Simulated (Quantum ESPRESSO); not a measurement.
# Pb (Lead): heat capacity C_V against temperature, fitted and tested on a withheld row

System: Pb (Lead), 1 Pb in the cell, space group Fm-3m. Cell as run: a = 3.570, b = 3.570, c = 3.570 Å, angles 60.0, 60.0, 60.0°, 1 atoms. From the study “Pb (Lead): electron-phonon coupling”.

Method: DFT PBE, scalar-relativistic, plane waves, PseudoDojo norm-conserving pseudopotentials (Quantum ESPRESSO 7.5). Settings shared by all rows: cutoff 62 Ry, 12×12×12 k-mesh, Marzari-Vanderbilt occupations, smearing width 0.02 Ry, 4×4×4 q-mesh, acoustic sum rule “crystal”, DOS mesh 15×15×15. These are harmonic frequencies at zero temperature: anharmonic shifts and linewidths and thermal expansion are left out. Spin-orbit coupling is left out, which can matter for the heavy elements here.

Harmonic thermodynamic functions per atom, summed over the density of states scaled to three modes an atom; melting is ignored.

Computed values, one withheld:

| temperature (K) | heat capacity C_V (J/mol-atom/K) |
| --- | --- |
| 0 | 0.00 |
| 50 | 21.78 |
| 100 | 24.09 |
| 200 | 24.73 |
| 300 | 24.85 |
| 400 | 24.89 |
| 500 | 24.91 |
| 600 | 24.92 |
| 700 | 24.93 |
| 800 | 24.93 |
| 900 | 24.93 |
| 1000 | ? |

Fit the rows given and predict the heat capacity C_V at temperature = 1000 K.

**Law.** At high temperature the harmonic heat capacity approaches 3R as C_V = 3R (1 − Θ²/20T² + b/T⁴), a parabola in 1/T², with Θ the second-moment Debye temperature. Only rows above 0.85 × 3R are used. In symbols, C_V = c0 + c1 w + c2 w², w = 10⁴/T², with heat capacity C_V in J/mol-atom/K.

**Fit.** Least squares on 10 rows gives c0 = 24.9449, c1 = -0.87486 and c2 = 0.020902.

| temperature (K) | w | computed | fit | computed − fit |
| --- | --- | --- | --- | --- |
| 50 | 4 | 21.78 | 21.780 | 0.000 |
| 100 | 1 | 24.09 | 24.091 | -0.001 |
| 200 | 0.25 | 24.73 | 24.727 | 0.003 |
| 300 | 0.11111 | 24.85 | 24.848 | 0.002 |
| 400 | 0.0625 | 24.89 | 24.890 | 0.000 |
| 500 | 0.04 | 24.91 | 24.910 | 0.000 |
| 600 | 0.027778 | 24.92 | 24.921 | -0.001 |
| 700 | 0.020408 | 24.93 | 24.927 | 0.003 |
| 800 | 0.015625 | 24.93 | 24.931 | -0.001 |
| 900 | 0.012346 | 24.93 | 24.934 | -0.004 |

The intercept, 24.94, stands against 3R = 24.94 J/(mol K). From the linear term, Θ = √(−20 × 10⁴ c1 / c0) = 83.8 K.

**Prediction.** At temperature = 1000 K, w = 0.01, so the law predicts 24.936 J/mol-atom/K. The computed value is 24.94 J/mol-atom/K, within one unit of its last digit of the prediction. The row lies beyond the fitted rows, so this is an extrapolation. The miss is of the size of the rounding of the printed values.

Wall times in the study that this comes from, which may hold more runs than are used here (PBE, Pb, 1 atom, k-mesh 12×12×12, cutoff 62 Ry, q-mesh 4×4×4), on shared hosts:

| program | run | hardware | wall time |
| --- | --- | --- | --- |
| Quantum ESPRESSO's ph.x | phonons by linear response | 4 MPI ranks of Intel Xeon at 2.70GHz | 39 min |
| Quantum ESPRESSO's matdyn.x | phonon density of states, Eliashberg function | 1 thread of Intel Xeon at 2.70GHz | 7.4 s |

Each time is that of one step. Some steps read the files of earlier runs, which need not all be listed here.

[Hosts, paths, dates, database ids (printed as entryN), source tags and the programs' standing remarks are cut or masked in the printed files.]
